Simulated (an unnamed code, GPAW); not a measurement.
# Optical response of a layer of MoS2, part 2 of 2

A sheet has no bulk dielectric constant, so the results for MoS2 are given per area. The cell is first relaxed with the unnamed code.

GPAW 26.7.0; DFT, PBE, plane-wave PAW (GPAW data sets), scalar-relativistic, RPA, optical limit.

So far: The starting structure; Relaxation.

## 3. Ground state

The self-consistent density comes first; it also tells whether there is a gap, which decides the occupations and the need for a Drude term.

This step: DFT, PBE, plane-wave PAW (GPAW data sets), scalar-relativistic, ground state (GPAW 26.7.0).

The cell differs from the one that the last finished run ended in (c 29.962 → 19.081 Å).

Contents of gs.py:

```python
from ase import Atoms
from ase.dft.bandgap import bandgap
from gpaw import GPAW, PW, FermiDirac

atoms = Atoms(['Mo', 'S', 'S'],
              cell=[[3.184741267910, -0.000000000029, 0.000000000000],
                    [1.592370633980, 2.758066842477, 0.000000000000],
                    [0.000000000000, 0.000000000000, 19.081150000000]],
              scaled_positions=[[0.666666666667, 0.666666666667, 0.500000000000],
                                [1.000000000000, 1.000000000000, 0.418101052800],
                                [1.000000000000, 1.000000000000, 0.581898947200]],
              pbc=[True, True, False])
atoms.calc = GPAW(mode=PW(500), xc='PBE', kpts={'size': (8, 8, 1), 'gamma': True},
                  occupations=FermiDirac(0.05), maxiter=150, txt='gs.txt')
print('energy (eV)', atoms.get_potential_energy())
print('Fermi level (eV)', atoms.calc.get_fermi_level())
print('valence electrons', atoms.calc.get_number_of_electrons())
print('gap (eV)', bandgap(atoms.calc, output=None)[0])
print('direct gap (eV)', bandgap(atoms.calc, direct=True, output=None)[0])
atoms.calc.write('gs.gpw')
```

On the command line:

```sh
OMP_NUM_THREADS=1 python gs.py
```

Numbers of over 12 decimals in the logs are rounded to 6 here.

What it wrote:

```text
__  _  _
 | _ |_)|_||  |
 |__||  | ||/\| - 26.7.0

Versions:
  Python: 3.12.14
  ASE:    3.29.0
  Numpy:  2.5.5
  Scipy:  1.18.1
  Libxc:  7.0.0

Input parameters:
  mode=PW(ecut=500.0),
  kpts=MonkhorstPack(size=(8, 8, 1), gamma=True),
  maxiter=150,
  occupations=Occupations(name='fermi-dirac', width=0.05, fixmagmom=False),
  xc=XC(name='PBE')

Diagonalizing LCAO Hamiltonian
Converting LCAO to pw mode

            S

       Mo

            S

Atoms  # Å, Bohr magnetons
|   | symbol |        x |        y |         z |    initial magnetic moments |
| 0 |     Mo | 3.184741 | 1.838711 |  9.540575 | ( 0.0000,  0.0000,  0.0000) |
| 1 |      S | 4.777112 | 2.758067 |  7.977849 | ( 0.0000,  0.0000,  0.0000) |
| 2 |      S | 4.777112 | 2.758067 | 11.103301 | ( 0.0000,  0.0000,  0.0000) |

Unit cell  # Å
| periodic |        x |         y |         z |   lengths |    angles |
|      yes | 3.184741 | -0.000000 |  0.000000 |  3.184741 | 90.000000 |
|      yes | 1.592371 |  2.758067 |  0.000000 |  3.184741 | 90.000000 |
|       no | 0.000000 |  0.000000 | 19.081150 | 19.081150 | 60.000000 |

Number of symmetries: 12
Symmetry operations  # r_c * U_cc + t_c -> r_c
|    | kind |            matrix            |
|  0 |  E   |  1, 0, 0,  0, 1, 0,  0, 0, 1 |
|  1 |  σ   |  1, 0, 0,  0, 1, 0,  0, 0,-1 |
|  2 |  σ   |  1,-1, 0,  0,-1, 0,  0, 0, 1 |
|  3 |  C2  |  1,-1, 0,  0,-1, 0,  0, 0,-1 |
|  4 |  σ   |  0, 1, 0,  1, 0, 0,  0, 0, 1 |
|  5 |  C2  |  0, 1, 0,  1, 0, 0,  0, 0,-1 |
|  6 |  C3  |  0,-1, 0,  1,-1, 0,  0, 0, 1 |
|  7 |  S3  |  0,-1, 0,  1,-1, 0,  0, 0,-1 |
|  8 |  C3  | -1, 1, 0, -1, 0, 0,  0, 0, 1 |
|  9 |  S3  | -1, 1, 0, -1, 0, 0,  0, 0,-1 |
| 10 |  σ   | -1, 0, 0, -1, 1, 0,  0, 0, 1 |
| 11 |  C2  | -1, 0, 0, -1, 1, 0,  0, 0,-1 |

BZ-sampling:
  Number of BZ points: 64
  Number of IBZ points: 10

  Monkhorst-Pack size: [8, 8, 1]
  Monkhorst-Pack shift: [0.0625, 0.0625, 0.0]

K-points  # in reciprocal-cell coordinates
|   |                                coordinates |     weight |
| 0 | (  0.00000000,   0.00000000,   0.00000000) | 0.01562500 |
| 1 | (  0.12500000,   0.12500000,   0.00000000) | 0.09375000 |
| 2 | (  0.25000000,   0.12500000,   0.00000000) | 0.09375000 |
| 3 | (  0.25000000,   0.25000000,   0.00000000) | 0.09375000 |
| 4 | (  0.37500000,  -0.25000000,   0.00000000) | 0.09375000 |
| 5 | (  0.37500000,   0.25000000,   0.00000000) | 0.18750000 |
| 6 | (  0.37500000,   0.37500000,   0.00000000) | 0.09375000 |
| 7 | (  0.50000000,   0.25000000,   0.00000000) | 0.09375000 |
| 8 | (  0.50000000,   0.37500000,   0.00000000) | 0.18750000 |
| 9 | (  0.50000000,   0.50000000,   0.00000000) | 0.04687500 |

Plane wave coefficients: 4268
Cutoff: 500.0 eV

Spin-components: 1 (collinear spins)
Bands:           20
Projectors:      16
Spin-degeneracy: 2
Datatype:        complex128

Parallelization:
  kpt:    1
  domain: 1
  band:   1

Density:
  Valence electrons: 26.0
  Components: 1
  Grid points: [ 18  18 100]
  Charge: 0.0  # |e|

Potential:
  Grid points: [ 18  18 100]

species:
  Mo:
    name:    Molybdenum
    id:
    Z:       42.0
    valence: 14
    core:    28
    charge:  0.0  # [|e|]
    compensation charges:
      type: gauss
      rc: 0.38  # [Å]
      lmax: 2
    cutoffs:
      filter: 2.16  # [Å]
      core: 1.42  # [Å]
    projectors
    | kind |    occ | energy [eV] | rcut [Å] |
    |   4s |  2.000 |     -64.307 |    1.238 |
    |   5s |  1.000 |      -4.084 |    1.238 |
    |   4p |  6.000 |     -38.491 |    1.296 |
    |   5p |  0.000 |      -1.044 |    1.296 |
    |   4d |  5.000 |      -3.754 |    1.296 |
    |    d |        |      23.458 |    1.296 |

    Using partial waves for Mo as LCAO basis

  S:
    name:    Sulfur
    id:
    Z:       16.0
    valence: 6
    core:    10
    charge:  0.0  # [|e|]
    compensation charges:
      type: gauss
      rc: 0.24  # [Å]
      lmax: 2
    cutoffs:
      filter: 1.77  # [Å]
      core: 1.66  # [Å]
    projectors
    | kind |    occ | energy [eV] | rcut [Å] |
    |   3s |  2.000 |     -17.254 |    0.974 |
    |   3p |  4.000 |      -7.008 |    0.979 |
    |    s |        |       9.957 |    0.974 |
    |    p |        |      20.203 |    0.979 |
    |    d |        |       0.000 |    0.900 |

    Using partial waves for S as LCAO basis

Reference energy: -131849.312427  # eV

eigensolver:
  PPCG
  Converge bands: occupied
  niter=2

density mixing:
  MSR1-Mixer
  Pratt-step length: 0.05
  Maximum mixing coefficient: 0.75
  Old densities: 10
  SVD Regularization: 0.005
  Good broyden scale: 1.0
  Trust region scale: 1.0
  Backstep threshold: 4.0
  History deletion threshold: 6.0
  Fourier metric: weight=20.0, sigma=0.015

occupation numbers:
  Fermi-Dirac:
    width: 0.0500  # eV

poisson solver:
  ecut: 4000.0  # eV

xc functional:
  name: PBE with 2 nearest neighbor stencil

convergence criteria:
- Maximum [total energy] change in last 3 cyles: 0.0005 eV / valence electron
- Maximum integral of absolute [dens]ity change: 0.0001 electrons / valence electron
- Maximum integral of absolute [eigenst]ate change: 4e-08 eV^2 / valence electron
maximum number of iterations: 150

SCF iterations
|iter     |      energy | eigst |  dens |
|iter:   1||  -23.781544 | +0.37 |       |
|iter:   2||  -23.233486 | -1.12 | -0.97 |
|iter:   3||  -22.125540 | -0.92 | -1.04 |
|iter:   4||  -22.111696 | -2.04 | -1.52 |
|iter:   5||  -22.111970 | -2.85 | -1.82 |
|iter:   6||  -22.112074c| -4.09 | -2.77 |
|iter:   7||  -22.112071c| -4.56 | -3.10 |
|iter:   8||  -22.112055c| -5.38 | -3.40 |
|iter:   9||  -22.112055c| -6.50 | -4.19c|
|iter:  10||  -22.112055c| -7.36 | -4.95c|
|iter:  11||  -22.112055c| -7.93c| -5.62c|

Converged in 11 steps
Energy contributions relative to reference atoms: (reference = -131849.312427)

Energy contributions:
  Kinetic:          -2.590983
  Coulomb:          -4.148951
  Zero:             -0.139338
  External:          0.000000
  Xc:              -15.232784
  Entropy:          -0.000000
  Spinorbit:         0.000000
  ----------------------------
  Free energy:     -22.112055
  Extrapolated:    -22.112055

dipole moment: (-7.328425, 19.385150, 0.000005)  # |e|*Ang

Fermi level: -0.769
Eigenvalues  # (at kpt = [0.000, 0.000, 0.000])
| band index |      eig [eV] | occ [0-2] |
|          0 |       -62.574 |     2.000 |
|        ... |               |           |
|          5 |       -14.423 |     2.000 |
|          6 |        -7.205 |     2.000 |
|          7 |        -4.229 |     2.000 |
|          8 |        -4.229 |     2.000 |
|          9 |        -3.406 |     2.000 |
|         10 |        -3.127 |     2.000 |
|         11 |        -3.127 |     2.000 |
|         12 |        -1.645 |     2.000 |
|         13 |         1.102 |     0.000 |
|         14 |         1.102 |     0.000 |
|         15 |         1.349 |     0.000 |
|         16 |         1.349 |     0.000 |
|         17 |         3.744 |     0.000 |
|         18 |         4.005 |     0.000 |
|         19 |         4.521 |     0.000 |

Gap: 1.815 eV
Transition (v -> c):
  (s=0, k=0, n=12, [0.00, 0.00, 0.00]) -> (s=0, k=4, n=13, [0.38, -0.25, 0.00])
Direct/indirect transitions are different
Direct gap: 1.962 eV
Transition at: (s=0, k=4, n=12, [0.38, -0.25, 0.00])
vacuum-level: 4.303  # V

--- standard output ---
energy (eV) -22.112055
Fermi level (eV) -0.769359
valence electrons 26.0
gap (eV) 1.815069
direct gap (eV) 1.961971
```

Numbers from this step:

```
energy                 : -22.11 eV
Fermi energy           : -0.7694 eV
gap on the k-mesh      : 1.815 eV
direct gap on the mesh : 1.962 eV
electrons              : 26
```

There is a gap, 1.82 eV on this mesh (points off the mesh can give less), so no carriers' term is needed.

## 4. Bands for the response

The response needs many more empty bands than the density does.

This step: DFT, PBE, plane-wave PAW (GPAW data sets), scalar-relativistic, bands at fixed density (GPAW 26.7.0).

Contents of nscf.py:

```python
from ase.dft.bandgap import bandgap
from gpaw import GPAW, FermiDirac

calc = GPAW('gs.gpw').fixed_density(kpts={'size': (20, 20, 1), 'gamma': True}, nbands=51, convergence={'bands': 45},
                                    occupations=FermiDirac(0.001), txt='nscf.txt')
print('gap (eV)', bandgap(calc, output=None)[0])
print('direct gap (eV)', bandgap(calc, direct=True, output=None)[0])
print('top band over the Fermi level (eV)', min(calc.get_eigenvalues(kpt=k)[44] for k in range(len(calc.get_ibz_k_points()))) - calc.get_fermi_level())
calc.write('full.gpw', mode='all')
```

On the command line:

```sh
OMP_NUM_THREADS=1 python nscf.py
```

What it wrote:

```text
Diagonalizing LCAO Hamiltonian
Converting LCAO to pw mode
convergence criteria:
- Maximum integral of absolute [eigenst]ate change: 4e-08 eV^2 / valence electron
maximum number of iterations: 150

SCF iterations
|iter     |      energy | eigst |  dens |
|iter:   1||             | +3.43 |       |
|iter:   2||             | +2.09 |       |
|iter:   3||             | +1.20 |       |
|iter:   4||             | +0.26 |       |
|iter:   5||             | -0.64 |       |
|iter:   6||             | -1.53 |       |
|iter:   7||             | -2.35 |       |
|iter:   8||             | -3.16 |       |
|iter:   9||             | -3.90 |       |
|iter:  10||             | -4.61 |       |
|iter:  11||             | -5.28 |       |
|iter:  12||             | -5.88 |       |
|iter:  13||             | -6.36 |       |
|iter:  14||             | -6.73 |       |
|iter:  15||             | -7.05 |       |
|iter:  16||             | -7.29 |       |
|iter:  17||             | -7.56c|       |
SCF steps: 17
  __  _  _
 | _ |_)|_||  |
 |__||  | ||/\| - 26.7.0

Versions:
  Python: 3.12.14
  ASE:    3.29.0
  Numpy:  2.5.5
  Scipy:  1.18.1
  Libxc:  7.0.0

Input parameters:
  mode=PW(ecut=500.0),
  convergence={'bands': 45},
  gpts=array([ 18,  18, 100]),
  kpts=MonkhorstPack(size=(20, 20, 1), gamma=True),
  maxiter=150,
  nbands=51,
  occupations=Occupations(name='fermi-dirac', width=0.001, fixmagmom=False),
  parallel={},
  xc=XC(name='PBE')

--- standard output ---
gap (eV) 1.672611
direct gap (eV) 1.718529
top band over the Fermi level (eV) 17.357996
```

Read-outs, printed or worked out from the files:

| Quantity | Value |
| --- | --- |
| gap on the k-mesh | 1.673 eV |
| direct gap on the mesh | 1.719 eV |

## 5. Dielectric function, RPA

Transitions between filled and empty bands, summed over the zone, give the optical response, so mesh, band count and broadening shape it.

The induced potential is part of this response.

This step: DFT, PBE, plane-wave PAW (GPAW data sets), scalar-relativistic, RPA, optical limit (GPAW 26.7.0).

Contents of df.py:

```python
from gpaw.response.df import DielectricFunction

df = DielectricFunction('full.gpw', frequencies={'type': 'nonlinear', 'domega0': 0.03, 'omega2': 8},
                        ecut=60,
                        eta=0.2,
                        nbands=45,
                        truncation='2D',
                        txt='df.txt')
for direction in ['x', 'z']:
    df.get_polarizability(xc='RPA', direction=direction, filename=f'df_{direction}.csv')
```

On the command line:

```sh
OMP_NUM_THREADS=1 python df.py
```

What it wrote:

```text
Using integrator: PointIntegrator
NonLinearFrequencyDescriptor(from 0.000 to 85.358 eV, 526 points)
Nonperiodic BCs:  [False False  True]
Using integrator: PointIntegrator
NonLinearFrequencyDescriptor(from 0.000 to 85.358 eV, 526 points)
Nonperiodic BCs:  [False False  True]

Calculating chi0 body with:
    Ground state adapter containing:
    Number of spins: 1
    Number of kpoints: 400
    Number of irreducible kpoints: 44
    Number of completely occupied states: 13
    Number of partially occupied states: 13

    Linear response parametrization:
    q_c: [0.0, 0.0, 0.0]
    Number of frequency points: 526
    Planewave cutoff: 60.0
    Number of bands: 45
    Number of planewaves: 157
    Broadening (eta): 0.2

Integrating chi0 body.

Symmetries of q_c:
    Direct symmetries (Uq -> q): 12
    Indirect symmetries (TUq -> q): 12
In total 24 allowed symmetries.

44 groups of equivalent kpoints. 89.0% reduction.

Integral kind: spectral function

Calculating chi0 optical extensions with:
    Ground state adapter containing:
    Number of spins: 1
    Number of kpoints: 400
    Number of irreducible kpoints: 44
    Number of completely occupied states: 13
    Number of partially occupied states: 13

    Linear response parametrization:
    Number of frequency points: 526
    Planewave cutoff: 60.0
    Number of bands: 45
    Number of planewaves: 157
    Broadening (eta): 0.2
Integrating chi0 head and wings.

Symmetries of q_c:
    Direct symmetries (Uq -> q): 12
    Indirect symmetries (TUq -> q): 12
In total 24 allowed symmetries.

44 groups of equivalent kpoints. 89.0% reduction.

Integral kind: spectral function wings
```

This step gave:

```
static polarisability along x : 6.088 Å
strongest absorbance peak     : 2.960 eV
peak absorbance               : 17.52 %
```

Some rows of df_x.csv (energy; Re and Im without local fields; Re and Im with them):

```text
0.000000, 6.547936, -0.000000, 6.088175, -0.000000
0.460735, 6.683869, 0.125437, 6.208097, 0.110253
0.943989, 7.185275, 0.329757, 6.646752, 0.285454
1.451455, 8.449944, 1.024081, 7.732833, 0.850540
1.984998, 9.045009, 3.440832, 8.381101, 2.805598
2.546682, 10.182148, 8.610528, 10.164479, 6.510993
3.138794, 1.506860, 7.815679, 1.862522, 9.526495
3.763875, 1.316350, 6.903191, 0.823576, 7.005378
4.424758, -0.370329, 6.205860, -0.879129, 6.026556
5.124608, -1.005974, 5.067018, -1.217564, 4.479137
5.866977, -1.136032, 4.065209, -0.910326, 3.588824
6.655862, -1.700051, 2.510408, -1.692123, 2.496671
7.495775, -1.243072, 1.850404, -1.239188, 1.809898
8.391833, -0.407919, 1.033816, -0.611064, 1.027151
9.349861, 0.137956, 1.608928, -0.183581, 1.402381
10.376517, 0.024446, 2.556140, -0.148147, 1.932272
11.479449, -1.102529, 1.956232, -0.943353, 1.608451
12.667487, -1.222258, 1.446759, -0.947238, 1.159394
13.950874, -1.215581, 1.097664, -0.922339, 0.902952
```

Values under the direct gap are tails of Lorentzian lines. Table of absorbance of the free sheet, E ∥ x by photon energy; read off at these points:

| photon energy (eV) | absorbance of the free sheet, E ∥ x (%) |
| --- | --- |
| 0.00 | 0 |
| 0.50 | 0.0386 |
| 1.00 | 0.201 |
| 1.50 | 0.933 |
| 2.00 | 3.47 |
| 2.50 | 8.42 |
| 3.00 | 17.4 |
| 3.50 | 14.4 |
| 4.00 | 13.6 |
| 4.29 | 15.1 |
| 4.50 | 13.7 |
| 5.00 | 12.5 |
| 5.50 | 10.9 |
| 6.00 | 12.0 |
| 6.23 | 12.6 |
| 6.50 | 10.5 |
| 7.00 | 8.52 |
| 7.50 | 7.93 |
| 8.00 | 5.83 |
| 8.50 | 5.33 |
| 9.00 | 7.22 |
| 9.50 | 7.88 |
| 10.00 | 8.60 |
| 10.50 | 11.5 |
| 10.81 | 12.3 |
| 11.00 | 11.9 |
| 11.50 | 10.4 |
| 12.00 | 10.2 |
| 12.50 | 8.66 |
| 13.00 | 8.07 |
| 13.50 | 7.95 |
| 14.00 | 7.32 |
| 14.50 | 6.67 |

The Im polarisability per area has structure finer than the step of the table below, so its rows give means over 0.5 eV, whole bins alone (the curve runs from 0 to 15.0 eV). Peaks (eV: height): E ∥ x 2.94: 11.5; E ∥ z 8.89: 0.103.

Values under the direct gap are tails of Lorentzian lines. Table of Im polarisability per area by photon energy; means over each step:

```
photon energy (eV)  E ∥ x (Å)  E ∥ z (Å)
               0.5      0.124     2.9e-4
               1.0      0.330     6.1e-4
               1.5       1.10     9.9e-4
               2.0       2.76    0.00156
               2.5       6.18    0.00314
               3.0       10.4    0.00681
               3.5       7.56     0.0108
               4.0       6.50     0.0134
               4.5       5.75     0.0207
               5.0       4.57     0.0198
               5.5       3.61     0.0232
               6.0       3.62     0.0321
               6.5       2.92     0.0366
               7.0       2.10     0.0515
               7.5       1.78     0.0538
               8.0       1.25     0.0674
               8.5       1.07     0.0837
               9.0       1.32     0.0972
               9.5       1.41     0.0792
              10.0       1.56     0.0784
              10.5       1.97     0.0832
              11.0       1.92     0.0863
              11.5       1.57      0.107
              12.0       1.44      0.107
              12.5       1.21      0.116
              13.0       1.07      0.125
              13.5       1.00      0.123
              14.0      0.890      0.135
              14.5      0.771      0.150
```

Table of Re polarisability per area by photon energy:

```csv
photon energy (eV),E ∥ x (Å),E ∥ z (Å)
0.0,6.09,0.372
0.5,6.23,0.372
1.0,6.73,0.373
1.5,7.88,0.375
2.0,8.38,0.378
2.5,10.1,0.383
3.0,3.62,0.387
3.5,1.17,0.390
4.0,0.274,0.395
4.5,-0.970,0.397
5.0,-1.00,0.399
5.5,-0.930,0.411
6.0,-0.981,0.411
6.5,-1.85,0.426
7.0,-1.54,0.422
7.5,-1.24,0.428
8.0,-1.08,0.435
8.5,-0.476,0.436
9.0,-0.204,0.414
9.5,-0.196,0.415
10.0,0.0177,0.431
10.5,-0.231,0.430
11.0,-0.753,0.457
11.5,-0.949,0.452
12.0,-0.861,0.458
12.5,-0.949,0.470
13.0,-0.897,0.475
13.5,-0.889,0.480
14.0,-0.921,0.502
14.5,-0.899,0.515
```

## 6. Outcome

```json
{
  "static polarisability along x": "6.09 Å",
  "strongest absorbance peak": "2.96 eV",
  "peak absorbance": "17.5 %"
}
```

**Reading.** At this level (PBE, RPA) the MoS2 sheet has a static in-plane polarisability of 6.09 Å and absorbs 4.8 % of green light at normal incidence. In the base run the highest peak of the absorbance is 17.5 % of normally incident light, at 2.96 eV (E ∥ x, up to 15 eV). On the mesh the gap is 1.67 eV and the least direct gap 1.72 eV. Excitons and phonon-assisted transitions are missing; PBE gaps are as a rule too small, which pulls the onset down and the polarisability up. The sum runs over mesh points, so small or evenly spaced maxima can still be ripples of the mesh. GPAW gives the polarisability directly, with the Coulomb interaction cut off across the sheet. The mesh misses the corner K of the hexagonal zone, so gaps read from it can be too wide where band edges lie there. In this version of GPAW the matrix elements of the optical limit are incomplete, which can lower ε − 1 by up to a tenth where first-row anions or d states rule, and shift it by more in d metals. Besides steps told in other documents, this task had 1 run with a known fault of program or setting; those not told in a step above aren't shown.

[Machine, clock and banner lines and Python warnings are left out of the logs.]

[Logs are printed without paths, hosts, clocks, repeated set-up lines and the standing remarks that a program may print on its own settings, such as how far it seeks lower states.]

[Hosts, paths, dates, database ids (printed as entryN), source tags and the programs' standing remarks are cut or masked in the printed files.]
